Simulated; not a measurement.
## The antisite N_Ga in GaN (P6_3mc) at charge −2

One charge state (−2) of a antisite in GaN (P6_3mc), run in a cell of 72 host atoms with 1 Ga taken out and 1 N put in.

Main program and level: unnamed code; plane-wave PAW DFT, r2SCAN; relaxation and single points of a defect supercell at fixed charge in a uniform background.

## Step 1: Starting point

The cell holds 72 atoms: 35 Ga and 37 N. Cell: a = 9.549 Å, b = 9.549 Å, c = 10.367 Å, α = 90.0°, β = 90.0°, γ = 120.0°. It derives from GaN (space group P6_3mc). Nearest the centre at fractional (0.444, 0.556, 0.500): N34 at 0.00 Å, N43 at 1.95 Å, N11 at 1.95 Å, N35 at 1.95 Å, N40 at 1.95 Å, Ga9 at 3.18 Å, Ga41 at 3.18 Å, Ga45 at 3.18 Å. The cell carries charge −2.

As a file:

```xyz
72
Lattice="9.5493 0.0000 0.0000 -4.7746 8.2699 0.0000 0.0000 0.0000 10.3672" Properties=species:S:1:pos:R:3 pbc="T T T"
Ga    1.5915    0.9189    2.5871
Ga    0.0000    1.8377    5.1789
N     1.5915    0.9189    4.5403
N     0.0000    1.8377    1.9485
Ga    1.5915    0.9189    7.7707
Ga    0.0000    1.8377   10.3625
N     1.5915    0.9189    9.7239
N     0.0000    1.8377    7.1321
Ga    0.0000    3.6755    2.5871
Ga   -1.5916    4.5944    5.1789
N     0.0000    3.6755    4.5403
N    -1.5916    4.5944    1.9485
Ga    0.0000    3.6755    7.7707
Ga   -1.5916    4.5944   10.3625
N     0.0000    3.6755    9.7239
N    -1.5916    4.5944    7.1321
Ga   -1.5916    6.4322    2.5871
Ga   -3.1831    7.3510    5.1789
N    -1.5916    6.4322    4.5403
N    -3.1831    7.3510    1.9485
Ga   -1.5916    6.4322    7.7707
Ga   -3.1831    7.3510   10.3625
N    -1.5916    6.4322    9.7239
N    -3.1831    7.3510    7.1321
Ga    4.7747    0.9189    2.5871
Ga    3.1831    1.8377    5.1789
N     4.7747    0.9189    4.5403
N     3.1831    1.8377    1.9485
Ga    4.7747    0.9189    7.7707
Ga    3.1831    1.8377   10.3625
N     4.7747    0.9189    9.7239
N     3.1831    1.8377    7.1321
Ga    3.1832    3.6755    2.5871
N     1.5915    4.5944    5.1789
N     3.1832    3.6755    4.5403
N     1.5915    4.5944    1.9485
Ga    3.1832    3.6755    7.7707
Ga    1.5915    4.5944   10.3625
N     3.1832    3.6755    9.7239
N     1.5915    4.5944    7.1321
Ga    1.5916    6.4322    2.5871
Ga    0.0000    7.3510    5.1789
N     1.5916    6.4322    4.5403
N     0.0000    7.3510    1.9485
Ga    1.5916    6.4322    7.7707
Ga    0.0000    7.3510   10.3625
N     1.5916    6.4322    9.7239
N     0.0000    7.3510    7.1321
Ga    7.9577    0.9189    2.5871
Ga    6.3662    1.8377    5.1789
N     7.9577    0.9189    4.5403
N     6.3662    1.8377    1.9485
Ga    7.9577    0.9189    7.7707
Ga    6.3662    1.8377   10.3625
N     7.9577    0.9189    9.7239
N     6.3662    1.8377    7.1321
Ga    6.3662    3.6755    2.5871
Ga    4.7746    4.5944    5.1789
N     6.3662    3.6755    4.5403
N     4.7746    4.5944    1.9485
Ga    6.3662    3.6755    7.7707
Ga    4.7746    4.5944   10.3625
N     6.3662    3.6755    9.7239
N     4.7746    4.5944    7.1321
Ga    4.7746    6.4322    2.5871
Ga    3.1831    7.3510    5.1789
N     4.7746    6.4322    4.5403
N     3.1831    7.3510    1.9485
Ga    4.7746    6.4322    7.7707
Ga    3.1831    7.3510   10.3625
N     4.7746    6.4322    9.7239
N     3.1831    7.3510    7.1321
```

The host's dielectric constants go in as inputs: (5.84, 5.84, 6.02) for the electrons alone, (10.10, 10.10, 11.18) with the ions, computed on the host (DFPT, PBEsol).

The cell's shortest repeat is 9.5 Å.

## Step 2: Relaxing the atoms, r2SCAN

Each atom starts 0.05 Å or so off its site in a random direction: a symmetric start keeps its symmetry, and would miss off-centre moves and Jahn–Teller distortions. Forces are taken at one point at (¼, ¼, ¼). The cell holds 2 electrons more than the neutral one, with a uniform background that keeps it neutral on the whole.

The input, qm2.relax/input.yaml:

```yaml
crystal:
  lattice:
    - [3.18308641, 0.0, 0.0]
    - [-1.5915432, 2.75663369, 0.0]
    - [0.0, 0.0, 5.18358056]
  atoms:
    - { symbol: Ga, position: [0.666667, 0.333333, 0.499108] }
    - { symbol: Ga, position: [0.333333, 0.666667, 0.999108] }
    - { symbol: "N", position: [0.666667, 0.333333, 0.875892] }
    - { symbol: "N", position: [0.333333, 0.666667, 0.375892] }
  supercell: [3, 3, 2]
  defects: [{ substitution: { at: 33, symbol: "N" } }]
total_charge: -2
basis:
  ecutwfc: 500
  xc_grid: 2
hamiltonian:
  xc: r2scan
kpoints:
  mp_grid: { grid: [1, 1, 1], shift: [0.25, 0.25, 0.25] }
scf:
  occupations: { method: fixed }
  max_iter: 100
output:
  forces: true
  charged_corrections:
    epsilon: [5.84, 5.84, 6.02]
    static_epsilon: [10.1, 10.1, 11.18]
    defect_position: [0.444444, 0.555556, 0.499554]
relax:
  f_tol: 0.02
  max_steps: 60
  random_displacement: { amplitude: 0.05, seed: 2351 }
checkpoint:
  write: "../qm2.relax.run"
  compress: false
  write_wavefunctions: true
  write_every: 100000
```

Started as:

```bash
dft run input.yaml --threads 32 --pin off --max-ram 84787MiB --backend cuda --events-out ev --progress --plain --runs-dir out --max-vram 78GiB
```

Numbers of over 12 decimals in the logs are rounded to 6 here.

The log of the run:

```text
[... repeated set-up lines and file paths are left out, and long positions are rounded to six places ...]
Engine: dft, aarch64-unknown-linux-gnu
Pseudopotentials: kind: paw
Pseudopotential: Ga, paw, valence charge 13, recommended cutoff 500 eV (meta_gga), Ga.paw
Pseudopotential: N, paw, valence charge 5, recommended cutoff 500 eV (meta_gga), N.paw
Functional definition: r2SCAN
  parameter k0 = 0.174
  parameter k1 = 0.065
  parameter a1 = 4.9479
  exchange = r2scan_x(k0 = k0, k1 = k1, a1 = a1)
  correlation = r2scan_c
[...]
Crystal: 72 atoms, lattice volume = 818.710 Å³
Basis set: ecut = 500 eV, 20899 PW (Γ), exchange–correlation on 144×144×160 points (8 copies of the dense FFT grid, shifted against one another)
Bands: 393, of which v1, the nominal top of the filled ones, is band 321 counted from 1 (320 counted from 0)
Symmetry: 1 space group operations
k-points: 1
Non-local potential: Ga, projectors of the file, l = 0: 2, l = 1: 2, l = 2: 3, l = 3: 1
Non-local potential: N, projectors of the file, l = 0: 2, l = 1: 2, l = 2: 1
PAW form: soft (Blöchl's): semilocal exchange-correlation on the pseudo side does not see the compensation charge
PAW frozen core: Ga, regenerated for the run's functional (the file was generated under x = pbe(κ = 0.804, μ = 0.219515), c = pbe(β = 0.066725))
PAW frozen core: N, regenerated for the run's functional (the file was generated under x = pbe(κ = 0.804, μ = 0.219515), c = pbe(β = 0.066725))
PAW one-centre angular grid: Ga, 590 points (default); XC on 160 Gauss nodes
PAW one-centre angular grid: N, 302 points (default); XC on 160 Gauss nodes
Initial density: superposition of atomic densities (neutral atoms scaled as one to the charged cell's electrons: chi_scale 0, normalization atom), corrected by the library's trained network
Initial wavefunctions: pseudopotential atomic-orbital guess
[...]
Functional: x = r2scan, c = r2scan; τ floored in thin density (d = 2e-4 eV/Å³)
SCF iter   1: F=—  HF=-146910.150245 eV  |Δ(HF+E_count)|=         —  Δρ=2.53e-2  dr2=1.05e1  dr2_τ=3.53e0  Hψ=1139
preconditioner: auto → Resta (q_TF=auto, 2.620 Å⁻¹)  ε∞=4.7  [insulator: Δε(μ)=0.171 eV  Ē_g=17.183 eV  n_scr=236 (ndim 8)  ℏωp=32.9 eV  f_vac=0.009  ε∞_Penn≈4.7]
SCF iter   2: F=—  HF=-146910.839473 eV  |Δ(HF+E_count)|=   6.89e-1  Δρ=2.55e-2  dr2=8.35e0  dr2_τ=1.07e0  Hψ=547
[...]
SCF iter  11: F=-146910.116975 eV  HF=-146910.116977 eV  |Δ(HF+E_count)|=   3.56e-6  Δρ=1.49e-5  dr2=2.64e-6  dr2_τ=8.36e-8  Hψ=1356
SCF 1 converged in 11 iterations: F = -146910.116975 eV  dr2 = 2.64e-6
  greatest PAW one-centre occupation: 0.995 electrons in one spin orbital (limit 2), on the Ga atom at site 41 (counted from 0), in its partial waves of l = 2
relax step   1: F+E_penalty+E_count = -146910.11697492 eV  Δ(F+E_penalty+E_count) = +0.000e0 eV  max|allowed force component| = 1.864e0 eV/Å  Δτ_max = 0.0000 Å  (11 SCF iters, dr2 threshold 1.00e-5 eV, accepted)
[... the SCF cycles and remarks between the steps are left out from here to the last step ...]
relax step   2: F+E_penalty+E_count = -146912.23298698 eV  Δ(F+E_penalty+E_count) = -2.116e0 eV  max|allowed force component| = 3.669e0 eV/Å  Δτ_max = 0.1768 Å  (9 SCF iters, dr2 threshold 1.00e-4 eV, accepted)
relax step   3: F+E_penalty+E_count = -146913.59802858 eV  Δ(F+E_penalty+E_count) = -1.365e0 eV  max|allowed force component| = 2.700e0 eV/Å  Δτ_max = 0.1957 Å  (7 SCF iters, dr2 threshold 1.00e-4 eV, accepted)
relax step   4: F+E_penalty+E_count = -146914.40485321 eV  Δ(F+E_penalty+E_count) = -8.068e-1 eV  max|allowed force component| = 1.163e0 eV/Å  Δτ_max = 0.1951 Å  (7 SCF iters, dr2 threshold 1.00e-4 eV, accepted)
relax step   5: F+E_penalty+E_count = -146914.68633323 eV  Δ(F+E_penalty+E_count) = -2.815e-1 eV  max|allowed force component| = 2.945e-1 eV/Å  Δτ_max = 0.2000 Å  (7 SCF iters, dr2 threshold 1.00e-4 eV, accepted)
relax step   6: F+E_penalty+E_count = -146914.61898408 eV  Δ(F+E_penalty+E_count) = +6.735e-2 eV  max|allowed force component| = 1.070e0 eV/Å  Δτ_max = 0.2000 Å  (8 SCF iters, dr2 threshold 5.56e-6 eV, rejected (line search))
relax step   7: F+E_penalty+E_count = -146914.73398166 eV  Δ(F+E_penalty+E_count) = -4.765e-2 eV  max|allowed force component| = 3.654e-1 eV/Å  Δτ_max = 0.0806 Å  (9 SCF iters, accepted)
relax step   8: F+E_penalty+E_count = -146914.75431921 eV  Δ(F+E_penalty+E_count) = -2.034e-2 eV  max|allowed force component| = 4.446e-1 eV/Å  Δτ_max = 0.0452 Å  (6 SCF iters, dr2 threshold 8.56e-6 eV, accepted)
relax step   9: F+E_penalty+E_count = -146914.78710143 eV  Δ(F+E_penalty+E_count) = -3.278e-2 eV  max|allowed force component| = 3.574e-1 eV/Å  Δτ_max = 0.1463 Å  (6 SCF iters, dr2 threshold 1.00e-4 eV, accepted)
relax step  10: F+E_penalty+E_count = -146914.81202881 eV  Δ(F+E_penalty+E_count) = -2.493e-2 eV  max|allowed force component| = 1.491e-1 eV/Å  Δτ_max = 0.0530 Å  (5 SCF iters, dr2 threshold 8.25e-5 eV, accepted)
relax step  11: F+E_penalty+E_count = -146914.83425264 eV  Δ(F+E_penalty+E_count) = -2.222e-2 eV  max|allowed force component| = 2.078e-1 eV/Å  Δτ_max = 0.1502 Å  (7 SCF iters, dr2 threshold 3.87e-6 eV, accepted)
relax step  12: F+E_penalty+E_count = -146914.84731234 eV  Δ(F+E_penalty+E_count) = -1.306e-2 eV  max|allowed force component| = 1.968e-1 eV/Å  Δτ_max = 0.0415 Å  (5 SCF iters, dr2 threshold 7.51e-6 eV, accepted)
relax step  13: F+E_penalty+E_count = -146914.86590155 eV  Δ(F+E_penalty+E_count) = -1.859e-2 eV  max|allowed force component| = 1.087e-1 eV/Å  Δτ_max = 0.0797 Å  (5 SCF iters, dr2 threshold 3.47e-5 eV, accepted)
relax step  14: F+E_penalty+E_count = -146914.85604460 eV  Δ(F+E_penalty+E_count) = +9.857e-3 eV  max|allowed force component| = 2.264e-1 eV/Å  Δτ_max = 0.0526 Å  (6 SCF iters, dr2 threshold 3.61e-6 eV, rejected (line search))
relax step  15: F+E_penalty+E_count = -146914.86891216 eV  Δ(F+E_penalty+E_count) = -3.011e-3 eV  max|allowed force component| = 3.117e-2 eV/Å  Δτ_max = 0.0158 Å  (8 SCF iters, accepted)
relax step  16: F+E_penalty+E_count = -146914.86530857 eV  Δ(F+E_penalty+E_count) = +3.604e-3 eV  max|allowed force component| = 1.057e-1 eV/Å  Δτ_max = 0.0321 Å  (7 SCF iters, rejected (line search))
[...]
SCF iter   1: F=—  HF=-146914.858336 eV  |Δ(HF+E_count)|=         —  Δρ=2.39e-3  dr2=1.35e-2  dr2_τ=4.62e-2  Hψ=888
[...]
SCF iter   7: F=-146914.869231 eV  HF=-146914.869231 eV  |Δ(HF+E_count)|=   1.92e-7  Δρ=3.09e-6  dr2=6.14e-8  dr2_τ=7.72e-9  Hψ=1369
SCF 17 converged in 7 iterations: F = -146914.869231 eV  dr2 = 6.14e-8
relax step  17: F+E_penalty+E_count = -146914.86923056 eV  Δ(F+E_penalty+E_count) = -3.184e-4 eV  max|allowed force component| = 1.121e-2 eV/Å  Δτ_max = 0.0049 Å  (7 SCF iters, accepted)
[...]
NSCF: frozen V_eff on 1 k-points
the band table was solved once a step of the walk had ended and its energy, with any forces and stress, was formed, with the checks that follow a solve (1858 applications of the Hamiltonian). They found nothing against the state; [...]
[...]
iter 1 solved again at ethr=9.50e-12 eV; its pass at ethr=3.10e-3 eV (dr2=6.10e-8 eV) is discarded
SCF iter   1: F=—  HF=-146914.869231 eV  |Δ(HF+E_count)|=         —  Δρ=3.09e-6  dr2=6.14e-8  dr2_τ=7.72e-9  Hψ=1411
[...]
SCF iter   2: F=-146914.869231 eV  HF=-146914.869231 eV  |Δ(HF+E_count)|=   9.69e-9  Δρ=1.64e-6  dr2=1.41e-8  dr2_τ=1.41e-9  Hψ=1324
SCF 18 converged in 2 iterations: F = -146914.869231 eV  dr2 = 1.41e-8
[...]
NSCF: frozen V_eff on 1 k-points
the band table was solved once a step of the walk had ended and its energy, with any forces and stress, was formed, with the checks that follow a solve (1475 applications of the Hamiltonian). They found nothing against the state; [...]
SCF converged after 2 iterations
Free energy (F): -146914.869231 eV
Harris-Foulkes:  -146914.869231 eV  (|F-HF|=1.09e-8)
Internal energy: -146914.869231 eV  (E = F + TS)
E sigma→0 (E₀):  -146914.869231 eV
Fermi energy:    11.429050 eV
--- Per-component energies (eV) ---
  E_band       = -628.598729
  E_kinetic    = 8931.207956
  E_local      = -69648.295345  (includes V_loc(G=0)·N_el)
  E_nonlocal   = 16773.783963
  E_hartree    = 32058.084508
  E_xc         = -4399.556380
  E_vxc        = -5223.245429  (∫ρ·V_xc dr)
  E_paw        = -75060.684172  (= ΣΔE_a)
  E_vpaw       = -15864.746729  (= ΣTr[D̂ρ^β])
  E_aug_tail   = -0.000777  (compensation charges beyond the density's cutoff)
  E_vtau       = 286.529060  (kinetic-family band-sum trace: ∫τ·v_τ [+ j·A + Jᵃ·Aᵃ] dr)
  E_ewald      = -55545.457650
  E_core_change = -23.951335  (= ΣΔE_core)
  E_smearing   = -0.000000  (= −TS)
  E_closure    = 0.000000  (closes the sum)
  E_deformation_potential = -35.685364  (in the stress; not in F)
  Σ components = -146914.869231   (vs F -146914.869231, Δ=0.00e0)
--- Forces (eV/Å), atoms counted from 1 ---
  atom   1  Ga     0.00029604     0.00169274    -0.00254536
  atom   2  Ga    -0.00534767     0.00186175     0.00029819
  [... 4 atoms left out ...]
  [... 66 more lines of this table ...]
  max |Σ_I F_I| component: 1.38e-3 eV/Å
--- Charged-cell corrections in eV (Makov–Payne, q = -2.000 e, ε = [10.100, 10.100, 11.180]) ---
  F (periodic)     = -146914.869231  (uncorrected; the corrections below are reported, never added to it)
  E_corr1          = +0.839777  (monopole, q²α_M/2ε̄L, of the cell on which ε is isotropic)
  F Makov-Payne    = -146914.029453  (F + E_corr1; no measured alignment; for a localised charge, not one spread in a band: unchecked)
  no potential alignment in this run, which stands beside a crystal: run the host's input off dft write-host-input, and read the two finished runs by dft place-levels (neither reads a slab, a wire or a sheet, whose cell leaves a vacuum)
--- Band table (eV) ---
  k-point 0: bands = ["-8.0662", "-7.3568", "-7.1967", "-7.0982", "-7.0448", "-6.9452", "-6.8324", "-6.7975", "-6.7692", "-6.7356", [... rest cut ...]
--- Relaxed structure (17 steps of the walk, 14 accepted, 0 SCFs on fresh bases) ---
  F+E_penalty+E_count = -146914.86923056 eV   max|allowed force component| = 1.121e-2 eV/Å
  atoms:
    - { symbol: Ga, position: [0.222483, 0.111927, 0.250352] }
    - { symbol: Ga, position: [0.109546, 0.225854, 0.497283] }
    [... 4 atoms left out ...]
  [... 66 more lines of this table ...]
```

Wall time 12 s (1 × NVIDIA GB200 with 32 threads of Arm Neoverse V2, shared host); peak memory 1.8 GiB; 47 s of CPU time.

Step by step:

```tsv
step	energy less that of the first step (eV)	largest force component (eV/Å)
1	0.0000	1.8640
2	-2.1160	3.6687
3	-3.4811	2.6997
4	-4.2879	1.1632
5	-4.5694	0.2945
6	-4.5020	1.0697
7	-4.6170	0.3654
8	-4.6373	0.4446
9	-4.6701	0.3574
10	-4.6951	0.1491
11	-4.7173	0.2078
12	-4.7303	0.1968
13	-4.7489	0.1087
14	-4.7391	0.2264
15	-4.7519	0.0312
16	-4.7483	0.1057
17	-4.7523	0.0112
```

Relaxation steps 6, 14, 16 were tried and not accepted.

The atoms that moved most (Å, from the sites as typed, ahead of the random displacement, the mean shift of all atoms taken out):

```tsv
atom	dx	dy	dz	length
N34	0.698	0.409	0.089	0.814
N40	-0.030	-0.021	0.637	0.638
Ga38	-0.034	-0.017	-0.241	0.244
N11	-0.192	-0.109	-0.097	0.241
N35	-0.053	0.187	-0.081	0.210
N43	0.101	-0.137	-0.089	0.192
N36	-0.044	-0.033	-0.137	0.147
Ga26	-0.066	0.112	-0.031	0.134
```

The largest force component ends at 0.0112 eV/Å, within the tolerance of 0.02 eV/Å. The energy fell by 4.75 eV, counted from the randomly displaced start.

Neighbours of N34 at the end:

```tsv
atom	distance (Å)
N35	1.632
N43	1.641
Ga66	2.428
Ga58	2.461
N40	2.640
Ga45	2.972
Ga37	2.975
N11	2.984
N67	3.042
```

[end of part 1 of 2]

[Logs are printed without paths, hosts, clocks, repeated set-up lines and the standing remarks that a program may print on its own settings, such as how far it seeks lower states.]

[Hosts, paths, dates, database ids (printed as entryN), source tags and the programs' standing remarks are cut or masked in the printed files.]

[A defect's name tells the site on which it was built; relaxed atoms can leave that site.]

[For some hosts the program warned that the k-mesh of the response run may be too coarse for force constants and the static dielectric constant; such warnings are not shown here.]
